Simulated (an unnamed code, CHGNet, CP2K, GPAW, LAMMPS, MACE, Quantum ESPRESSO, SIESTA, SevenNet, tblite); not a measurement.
# Water on Al(100) at 300 K (96 atoms) in SIESTA

Wanted: SIESTA inputs and outputs for water on Al(100) at 300 K (96 atoms), checked against a plane-wave reference.

Calculated with SIESTA 5.4.2; the method is named at each step.

## 1. Starting point

The cell holds 96 atoms: 36 Al, 20 O and 40 H. Cell: a = 8.591 Å, b = 8.591 Å, c = 16.805 Å, α = 90.0°, β = 90.0°, γ = 90.0°. It derives from Al (Al(100), 4 layers of 3 x 3 atoms, a = 4.05 A). 20 H2O placed at random, at 0.997 g/cm³, on a fixed slab of Al(100), 4 layers of 3 x 3 atoms, a = 4.05 Å, filling the gap to the slab's periodic image; overlaps pushed apart, then 10 ps at 400 K with 12-6 metals of Heinz, Vaia, Farmer and Naik (J. Phys. Chem. C 112, 17281 (2008)); SPC/E water (Berendsen, Grigera and Straatsma, J. Phys. Chem. 91, 6269 (1987)). Snapshot after 20 ps at 300 K and fixed volume. Regions: solid, 36 atoms (36 Al); liquid, 60 atoms (20 O and 40 H). The structure's axis is c.

The yardstick, on the same geometry:

| Quantity | Value |
| --- | --- |
| method | Kohn-Sham DFT, PBE, PAW, plane waves (unnamed code); cutoff 420 eV, Γ point, fermi-dirac smearing of 0.05 eV; PAW set soft_2 |
| r.m.s. force component | 0.5394 eV/Å |
| longest force | 1.726 eV/Å |
| pressure | -0.3417 GPa |
| SCF cycles | 14 |
| time | 7.2 s on 8 threads of Arm Neoverse V2, shared host |
| CPU time | 46 s |

## 2. PBE, DZP, shift 0.01 Ry, mesh 500 Ry

Method: Kohn-Sham DFT, PBE, PseudoDojo 0.4.1 norm-conserving pseudopotentials (converted to PSML), numerical atomic orbitals (DZP), diagonalisation.

The .psml files are PseudoDojo norm-conserving potentials that we converted to this format, checked against plane waves on the same files for H, C, O, Si, Ge and Ca alone.

Contents of input.fdf:

```
SystemLabel cell
NumberOfAtoms 96
NumberOfSpecies 3
%block ChemicalSpeciesLabel
  1 13 Al
  2 8 O
  3 1 H
%endblock ChemicalSpeciesLabel
LatticeConstant 1.0 Ang
%block LatticeVectors
  8.59135 0.00000 0.00000
  0.00000 8.59135 0.00000
  0.00000 0.00000 16.80510
%endblock LatticeVectors
PAO.BasisSize DZP
PAO.EnergyShift 0.01 Ry
XC.Functional GGA
XC.Authors PBE
MeshCutoff 500 Ry
%block kgrid_Monkhorst_Pack
  1 0 0 0.0
  0 1 0 0.0
  0 0 1 0.0
%endblock kgrid_Monkhorst_Pack
SolutionMethod diagon
OccupationFunction FD
ElectronicTemperature 580 K
SCF.Mixer.Method Pulay
SCF.Mixer.Weight 0.05
SCF.Mixer.History 8
SCF.Mix Hamiltonian
MaxSCFIterations 300
SCF.DM.Tolerance 1e-04
SCF.H.Tolerance 1.0e-3 eV
WriteForces T
Write.HirshfeldPop T
Write.VoronoiPop T
Write.DM F
Write.H F
XML.Write F
AtomicCoordinatesFormat Fractional
%block AtomicCoordinatesAndAtomicSpecies
  0.16667 0.16667 0.00000 1
  0.50000 0.16667 0.00000 1
  0.83334 0.16667 0.00000 1
  0.16667 0.50000 0.00000 1
  0.50000 0.50000 0.00000 1
  0.83334 0.50000 0.00000 1
  0.16667 0.83334 0.00000 1
  0.50000 0.83334 0.00000 1
  0.83334 0.83334 0.00000 1
  0.00000 0.00000 0.12050 1
  0.33334 0.00000 0.12050 1
  0.66667 0.00000 0.12050 1
  0.00000 0.33334 0.12050 1
  0.33334 0.33334 0.12050 1
  0.66667 0.33334 0.12050 1
  0.00000 0.66667 0.12050 1
  0.33334 0.66667 0.12050 1
  0.66667 0.66667 0.12050 1
  0.16667 0.16667 0.24100 1
  0.50000 0.16667 0.24100 1
  0.83334 0.16667 0.24100 1
  0.16667 0.50000 0.24100 1
  0.50000 0.50000 0.24100 1
  0.83334 0.50000 0.24100 1
  0.16667 0.83334 0.24100 1
  0.50000 0.83334 0.24100 1
  0.83334 0.83334 0.24100 1
  0.00000 0.00000 0.36150 1
  0.33334 0.00000 0.36150 1
  0.66667 0.00000 0.36150 1
  0.00000 0.33334 0.36150 1
  0.33334 0.33334 0.36150 1
  0.66667 0.33334 0.36150 1
  0.00000 0.66667 0.36150 1
  0.33334 0.66667 0.36150 1
  0.66667 0.66667 0.36150 1
  0.65277 0.02541 0.83906 2
  0.76845 0.01505 0.84297 3
  0.62351 0.13797 0.84140 3
  0.35035 0.33040 0.85162 2
  0.32863 0.22072 0.86815 3
  0.46362 0.35326 0.85876 3
  0.13334 0.41116 0.52572 2
  0.05392 0.44247 0.48526 3
  0.13051 0.29567 0.53298 3
  0.75386 0.50029 0.51452 2
  0.64464 0.46720 0.52623 3
  0.76371 0.61519 0.52260 3
  0.50599 0.78413 0.53022 2
  0.50526 0.67488 0.50970 3
  0.61567 0.82268 0.53308 3
  0.68990 0.35744 0.85719 2
  0.80508 0.34311 0.86161 3
  0.66468 0.47105 0.85817 3
  0.26792 0.62238 0.83352 2
  0.27304 0.51220 0.85253 3
[... 36 atom lines left out ...]
  0.51031 0.69665 0.85865 3
  0.15308 0.07909 0.52899 2
  0.03846 0.09930 0.52949 3
  0.17221 0.96449 0.52541 3
%endblock AtomicCoordinatesAndAtomicSpecies
```

Command:

```
> OMP_NUM_THREADS=1 mpirun -np 2 siesta < input.fdf > output.txt
```

Output:

```text
Version         : 5.4.2
reinit: System Name:
reinit: System Label: cell
initatom: Reading input for the pseudopotentials and atomic orbitals ----------
Species number:   1 Atomic number:   13 Label: Al
Species number:   2 Atomic number:    8 Label: O
Species number:   3 Atomic number:    1 Label: H
Ground state valence configuration (from tables):   3s02  3p01  3d00  4f00
Ground state valence configuration (from tables):   2s02  2p04  3d00  4f00
Ground state valence configuration (from tables):   1s01  2p00  3d00  4f00
---- Processing specs for species: Al
GGA--PBE XC_GGA_X_PBE--XC_GGA_C_PBE pb
---- Processing specs for species: O
GGA--PBE XC_GGA_X_PBE--XC_GGA_C_PBE pb
---- Processing specs for species: H
GGA--PBE XC_GGA_X_PBE--XC_GGA_C_PBE pb
Al pseudopotential only contains V_ls up to l=2 -- lmxkb reset.
O pseudopotential only contains V_ls up to l=2 -- lmxkb reset.
H pseudopotential only contains V_ls up to l=1 -- lmxkb reset.
Using PAO.SplitTailNorm
%block ChemicalSpeciesLabel
    1   13 Al                      # Species index, atomic number, species label
    2    8 O                       # Species index, atomic number, species label
    3    1 H                       # Species index, atomic number, species label
%endblock ChemicalSpeciesLabel
%block PAO.Basis                 # Define Basis set
Al                    2                    # Species label, number of l-shells
 n=3   0   2                         # n, l, Nzeta
   6.130      4.449
   1.000      1.000
 n=3   1   2 P   1                   # n, l, Nzeta, Polarization, NzetaPol
   7.969      5.883
   1.000      1.000
O                     2                    # Species label, number of l-shells
 n=2   0   2                         # n, l, Nzeta
   3.532      2.299
   1.000      1.000
 n=2   1   2 P   1                   # n, l, Nzeta, Polarization, NzetaPol
   4.300      2.782
   1.000      1.000
H                     1                    # Species label, number of l-shells
 n=1   0   2 P   1                   # n, l, Nzeta, Polarization, NzetaPol
   5.233      3.529
   1.000      1.000
%endblock PAO.Basis
coor:   Atomic-coordinates input format  =     Fractional
siesta: System type = bulk
initatomlists: Number of atoms, orbitals, and projectors:     96   928  1108
siesta: ******************** Simulation parameters ****************************
Total number of electrons:   268.000000
Total ionic charge:   268.000000
 Kpoints in:            1 . Kpoints trimmed:            1
siesta: k-grid: Number of k-points = 1
siesta: k-points from Monkhorst-Pack grid
siesta: k-cutoff (effective) =     4.296 Ang
siesta: k-point supercell and displacements
siesta: k-grid:     1     0     0      0.000
siesta: k-grid:     0     1     0      0.000
siesta: k-grid:     0     0     1      0.000
                     ====================================
                        Single-point calculation
                     ====================================
outcell: Unit cell vectors (Ang):
        8.591350    0.000000    0.000000
        0.000000    8.591350    0.000000
        0.000000    0.000000   16.805100
outcell: Cell vector modules (Ang)   :    8.591350    8.591350   16.805100
outcell: Cell angles (23,13,12) (deg):     90.0000     90.0000     90.0000
outcell: Cell volume (Ang**3)        :   1240.4062
Gamma-point calculation with interaction between periodic images
Gamma-point calculation with interaction between periodic images
Some features might not work optimally:
Some features might not work optimally:
e.g. DM initialization from atomic data
e.g. DM initialization from atomic data
new_DM -- step:     1
Initializing Density Matrix...
Attempting to read DM from file... Failed...
DM filled with atomic data:
InitMesh: MESH = 120 x 120 x 240 = 3456000
InitMesh: Mesh cutoff (required, used) =   500.000   539.190 Ry
stepf: Fermi-Dirac step function
        iscf     Eharris(eV)        E_KS(eV)     FreeEng(eV)     dDmax    Ef(eV) dHmax(eV)
   scf:    1   -11742.546422   -11847.088875   -11847.320577  1.538448 -4.533168  9.433991
   scf:    2   -11880.669111   -11869.725015   -11870.006200  0.068697 -4.290400  4.360158
   scf:    3   -11876.600837   -11873.897999   -11874.189013  0.024074 -4.191555  4.695014
   scf:    4   -11879.490695   -11876.850436   -11877.157032  0.022891 -4.155808  3.128921
   scf:    5   -11881.591208   -11880.522195   -11880.935325  0.065723 -4.011611  0.579388
   scf:    6   -11880.374355   -11880.558241   -11880.957294  0.011929 -3.988148  0.539995
[...]
scf:   18   -11880.655535   -11880.655582   -11881.078061  0.000129 -3.982003  0.001538
   scf:   19   -11880.655533   -11880.655557   -11881.078062  0.000038 -3.981955  0.001518
   scf:   20   -11880.655414   -11880.655486   -11881.078063  0.000077 -3.981834  0.000577
SCF Convergence by DM+H criterion
max |DM_out - DM_in|         :     0.0000773099
max |H_out - H_in|      (eV) :     0.0005774942
SCF cycle converged after 20 iterations
Using DM_out to compute the final energy and forces
siesta: E_KS(eV) =           -11880.6555
siesta: E_KS - E_eggbox =    -11880.6555
siesta: Atomic forces (eV/Ang):
     1   -0.085959   -0.038127    1.215082
     2    0.017070   -0.181772    1.343451
     3    0.153091   -0.252485    1.284875
     4    0.010939    0.047675    1.351625
     5   -0.092398   -0.058256    1.421794
     6    0.050832    0.189026    1.431086
[...]
94   -0.088104    0.472132    0.372267
    95    0.469946   -0.278610   -0.345513
    96   -0.634981   -0.036679    0.071142
----------------------------------------
   Tot   -0.003051    0.004758    0.008451
----------------------------------------
   Max    1.598939
   Res    0.466025    sqrt( Sum f_i^2 / 3N )
----------------------------------------
   Max    1.598939    constrained
Stress tensor Voigt[x,y,z,yz,xz,xy] (kbar):        4.57        4.55       11.54       -4.57       -1.08       -3.02
(Free)E + p*V (eV/cell)   -11886.4090
Target enthalpy (eV/cell)   -11881.0781
siesta: Program's energy decomposition (eV):
siesta: Ebs     =     -3241.222614
siesta: Eions   =     19543.848720
siesta: Ena     =      4989.703668
siesta: Ekin    =      7462.437890
siesta: Enl     =     -1146.760476
siesta: DEna    =        40.824752
siesta: DUscf   =        14.717712
siesta: Ex      =     -3374.071296
siesta: Ec      =      -323.659015
siesta: Exc     =     -3697.730311
siesta: Eharris =    -11880.655414
siesta: Etot    =    -11880.655486
siesta: FreeEng =    -11881.078063
siesta: Final energy (eV):
siesta:  Band Struct. =   -3241.222614
siesta:       Kinetic =    7462.437890
siesta:       Hartree =    5901.712197
siesta:         Exch. =   -3374.071296
siesta:         Corr. =    -323.659015
siesta:   Exch.-corr. =   -3697.730311
siesta:  Ion-electron =  -18434.704589
siesta:       Ion-ion =   -3112.370672
siesta:         Total =  -11880.655486
siesta:         Fermi =      -3.981834
siesta: Stress tensor (static) (eV/Ang**3):
siesta:     0.002851   -0.001885   -0.000672
siesta:    -0.001885    0.002837   -0.002855
siesta:    -0.000672   -0.002855    0.007205
siesta: Cell volume =       1240.406191 Ang**3
siesta: Pressure (static):
siesta:                Solid            Molecule  Units
siesta:          -0.00004681          0.00026968  Ry/Bohr**3
siesta:          -0.00429772          0.02476047  eV/Ang**3
siesta:          -6.88571154         39.67065436  kBar
    Orbital volume contribution        =          56.707900 eV
    (Free)E + p_basis*V_orbitals       =      -11824.370163 eV
    (Free)Eharris+ p_basis*V_orbitals  =      -11824.370091 eV
Hirshfeld Atomic Populations:
Atom #   charge [q] valence [e]  Species
     1     0.000716    2.999284  Al
     2    -0.004976    3.004976  Al
     3     0.014475    2.985525  Al
     4     0.017473    2.982527  Al
     5     0.000570    2.999430  Al
     6    -0.004270    3.004270  Al
[...]
37    -0.181303    6.181303  O
    38     0.075305    0.924695  H
    39     0.097761    0.902239  H
    40    -0.165892    6.165892  O
    41     0.066129    0.933871  H
    42     0.091885    0.908115  H
    43    -0.184207    6.184207  O
    44     0.062389    0.937611  H
    45     0.092256    0.907744  H
    46    -0.212209    6.212209  O
[...]
49    -0.189838    6.189838  O
[...]
52    -0.167401    6.167401  O
[...]
--------------------
 Total    -0.000005
Voronoi Atomic Populations:
Atom #   charge [q] valence [e]  Species
[...]
34    -0.000934    3.000934  Al
    35     0.008910    2.991090  Al
    36     0.017925    2.982075  Al
[...]
88    -0.124386    6.124386  O
[...]
91    -0.162482    6.162482  O
[...]
93     0.102274    0.897726  H
    94    -0.191049    6.191049  O
    95     0.066669    0.933331  H
    96     0.080179    0.919821  H
--------------------
 Total    -0.000005
```

Banners, paths, timers and routine set-up lines are dropped from the logs unmarked, and long logs keep their key lines alone; longer cuts are marked.

Against the reference:

```
r.m.s. force component                  : 0.466 eV/Å
r.m.s. difference of force components   : 169.2 meV/Å
longest difference of force vectors     : 480.3 meV/Å
force difference over r.m.s. force      : 31.37 %
slope of forces against the reference's : 0.824
correlation of force components         : 0.9538
pressure                                : -0.6886 GPa
pressure difference                     : -0.3469 GPa
```

This run lies far from the reference in forces at the same functional.

Length of the force difference by element (eV/Å):

| element | atoms | mean | most |
| --- | --- | --- | --- |
| Al | 36 | 0.046 | 0.100 |
| H | 40 | 0.35 | 0.45 |
| O | 20 | 0.40 | 0.48 |

Local excerpt of 9 atoms (numbers count through the whole input) about O88, which bears the longest force; x, y, z are measured from there.

| atom | x | y | z | distance (Å) | bonds | Hirshfeld charge (e) | Fx | Fy | Fz (eV/Å) |
| --- | --- | --- | --- | --- | --- | --- | --- | --- | --- |
| O88 | 0.00 | 0.00 | 0.00 | 0.00 | 2 | -0.13 | 0.17 | -0.60 | 1.60 |
| H89 | -0.25 | 0.05 | 0.97 | 1.00 | 1 | 0.14 | -0.22 | 0.45 | -0.71 |
| H90 | -0.26 | 0.85 | -0.45 | 1.00 | 1 | 0.08 | 0.02 | 0.07 | 0.12 |
| H95 | 1.63 | -0.55 | 0.40 | 1.77 | 1 | 0.07 | 0.47 | -0.28 | -0.35 |
| H69 | 0.04 | -1.98 | 0.09 | 1.98 | 1 | 0.08 | -0.21 | -0.60 | 0.33 |
| H45 | 2.42 | 1.13 | 0.46 | 2.72 | 1 | 0.09 | -0.04 | 0.79 | -0.20 |
| O94 | 2.62 | -0.73 | 0.39 | 2.74 | 2 | -0.20 | -0.09 | 0.47 | 0.37 |
| O67 | -0.22 | -2.80 | 0.59 | 2.87 | 2 | -0.18 | -0.56 | -0.03 | -0.33 |
| H44 | 1.77 | 2.40 | -0.34 | 3.00 | 1 | 0.06 | 0.07 | -0.36 | 0.16 |

Forces lie 31 % from the reference's.

## 3. PBE, SZ, shift 0.01 Ry, mesh 500 Ry

Method: Kohn-Sham DFT, PBE, PseudoDojo 0.4.1 norm-conserving pseudopotentials (converted to PSML), numerical atomic orbitals (SZ), diagonalisation.

Edit input.fdf of step 2 so:

```diff
@@ -14,3 +14,3 @@
 %endblock LatticeVectors
-PAO.BasisSize DZP
+PAO.BasisSize SZ
 PAO.EnergyShift 0.01 Ry
```

Command:

```
> OMP_NUM_THREADS=1 siesta < input.fdf > output.txt
```

Output:

```text
Version         : 5.4.2
reinit: System Name:
reinit: System Label: cell
initatom: Reading input for the pseudopotentials and atomic orbitals ----------
Species number:   1 Atomic number:   13 Label: Al
Species number:   2 Atomic number:    8 Label: O
Species number:   3 Atomic number:    1 Label: H
Ground state valence configuration (from tables):   3s02  3p01  3d00  4f00
Ground state valence configuration (from tables):   2s02  2p04  3d00  4f00
Ground state valence configuration (from tables):   1s01  2p00  3d00  4f00
---- Processing specs for species: Al
[... lines left out ...]
        iscf     Eharris(eV)        E_KS(eV)     FreeEng(eV)     dDmax    Ef(eV) dHmax(eV)
[... lines left out ...]
SCF Convergence by DM+H criterion
[... lines left out ...]
SCF cycle converged after 20 iterations
[... lines left out ...]
   Max    4.713262
[... lines left out ...]
   Max    4.713262    constrained
Stress tensor Voigt[x,y,z,yz,xz,xy] (kbar):     -118.17     -115.50      -91.45        7.58       -3.39        2.93
[... lines left out ...]
siesta: FreeEng =    -11797.703883
[... lines left out ...]
siesta:         Fermi =      -3.560114
[... lines left out ...]
siesta:     0.001826   -0.072092    0.004734
siesta:    -0.002113    0.004734   -0.057079
siesta: Cell volume =       1240.406191 Ang**3
siesta: Pressure (static):
siesta:                Solid            Molecule  Units
siesta:           0.00073671          0.00071119  Ry/Bohr**3
siesta:           0.06764194          0.06529827  eV/Ang**3
siesta:         108.37433476        104.61936677  kBar
    Orbital volume contribution        =          26.897979 eV
    (Free)E + p_basis*V_orbitals       =      -11770.805904 eV
    (Free)Eharris+ p_basis*V_orbitals  =      -11770.805905 eV
Hirshfeld Atomic Populations:
Atom #   charge [q] valence [e]  Species
     1    -0.003483    3.003483  Al
     2    -0.016762    3.016762  Al
     3     0.010123    2.989877  Al
[...]
37    -0.232641    6.232641  O
    38     0.104055    0.895945  H
    39     0.126165    0.873835  H
    40    -0.215225    6.215225  O
    41     0.095791    0.904209  H
[...]
43    -0.232785    6.232785  O
[...]
--------------------
 Total    -0.000009
Voronoi Atomic Populations:
Atom #   charge [q] valence [e]  Species
[...]
35     0.026690    2.973310  Al
    36     0.029917    2.970083  Al
[...]
91    -0.293469    6.293469  O
[...]
94    -0.324841    6.324841  O
    95     0.132409    0.867591  H
    96     0.147354    0.852646  H
--------------------
 Total    -0.000009
```

Compared with the plane-wave run:

```
r.m.s. force component                  : 1.941 eV/Å
r.m.s. difference of force components   : 2219 meV/Å
longest difference of force vectors     : 5499 meV/Å
force difference over r.m.s. force      : 411.4 %
slope of forces against the reference's : -1.488
correlation of force components         : -0.4136
pressure                                : 10.84 GPa
pressure difference                     : 11.18 GPa
```

This is a coarse setting, run to see what it loses.

Against the first run (31 %), the force difference from the reference is 411 %, with 264 basis functions against 928: the smaller basis costs accuracy.

## 4. PBE, DZP, shift 0.04 Ry, mesh 500 Ry

Method: Kohn-Sham DFT, PBE, PseudoDojo 0.4.1 norm-conserving pseudopotentials (converted to PSML), numerical atomic orbitals (DZP), diagonalisation.

Edit input.fdf of step 3 so:

```diff
@@ -14,4 +14,4 @@
 %endblock LatticeVectors
-PAO.BasisSize SZ
-PAO.EnergyShift 0.01 Ry
+PAO.BasisSize DZP
+PAO.EnergyShift 0.04 Ry
 XC.Functional GGA
```

Command:

```
> OMP_NUM_THREADS=1 mpirun -np 2 siesta < input.fdf > output.txt
```

Output:

```text
Version         : 5.4.2
reinit: System Name:
reinit: System Label: cell
initatom: Reading input for the pseudopotentials and atomic orbitals ----------
Species number:   1 Atomic number:   13 Label: Al
Species number:   2 Atomic number:    8 Label: O
Species number:   3 Atomic number:    1 Label: H
Ground state valence configuration (from tables):   3s02  3p01  3d00  4f00
[... lines left out ...]
SCF Convergence by DM+H criterion
[... lines left out ...]
SCF cycle converged after 20 iterations
[... lines left out ...]
   Max    1.924564
[... lines left out ...]
   Max    1.924564    constrained
Stress tensor Voigt[x,y,z,yz,xz,xy] (kbar):       32.75       31.72       38.25       -4.23       -1.07       -3.39
[... lines left out ...]
siesta: FreeEng =    -11865.772232
[... lines left out ...]
siesta:         Fermi =      -2.372785
[... lines left out ...]
siesta:         -34.24059612         11.28413931  kBar
[... lines left out ...]
    (Free)E + p_basis*V_orbitals       =      -11835.606318 eV
    (Free)Eharris+ p_basis*V_orbitals  =      -11835.606250 eV
Hirshfeld Atomic Populations:
Atom #   charge [q] valence [e]  Species
     1    -0.006135    3.006135  Al
     2    -0.011628    3.011628  Al
     3     0.008293    2.991707  Al
[...]
37    -0.094437    6.094437  O
    38     0.027706    0.972294  H
    39     0.060752    0.939248  H
    40    -0.076022    6.076022  O
    41     0.023125    0.976875  H
[...]
43    -0.096605    6.096605  O
[...]
--------------------
 Total    -0.000104
Voronoi Atomic Populations:
Atom #   charge [q] valence [e]  Species
[...]
35     0.042025    2.957975  Al
    36     0.051612    2.948388  Al
[...]
91    -0.059146    6.059146  O
[...]
94    -0.070912    6.070912  O
    95    -0.005565    1.005565  H
    96    -0.011776    1.011776  H
--------------------
 Total    -0.000105
```

Compared with the plane-wave run:

- r.m.s. force component: 0.5306 eV/Å
- r.m.s. difference of force components: 192.8 meV/Å
- longest difference of force vectors: 885 meV/Å
- force difference over r.m.s. force: 35.74 %
- slope of forces against the reference's: 0.92
- correlation of force components: 0.9352
- pressure: -3.424 GPa
- pressure difference: -3.082 GPa

This is a coarse setting, run to see what it loses.

Against the first run (31 %), the force difference from the reference is 36 %.

(Continued in part 2 of 2.)

[Also dropped from logs without a mark: logging warnings of Python, and SIESTA's first energy breakdown and zero terms.]

[Logs are printed without paths, hosts, clocks, repeated set-up lines and the standing remarks that a program may print on its own settings, such as how far it seeks lower states.]

[Hosts, paths, dates, database ids (printed as entryN), source tags and the programs' standing remarks are cut or masked in the printed files.]

[This study's Quantum ESPRESSO runs used version 7.5.]
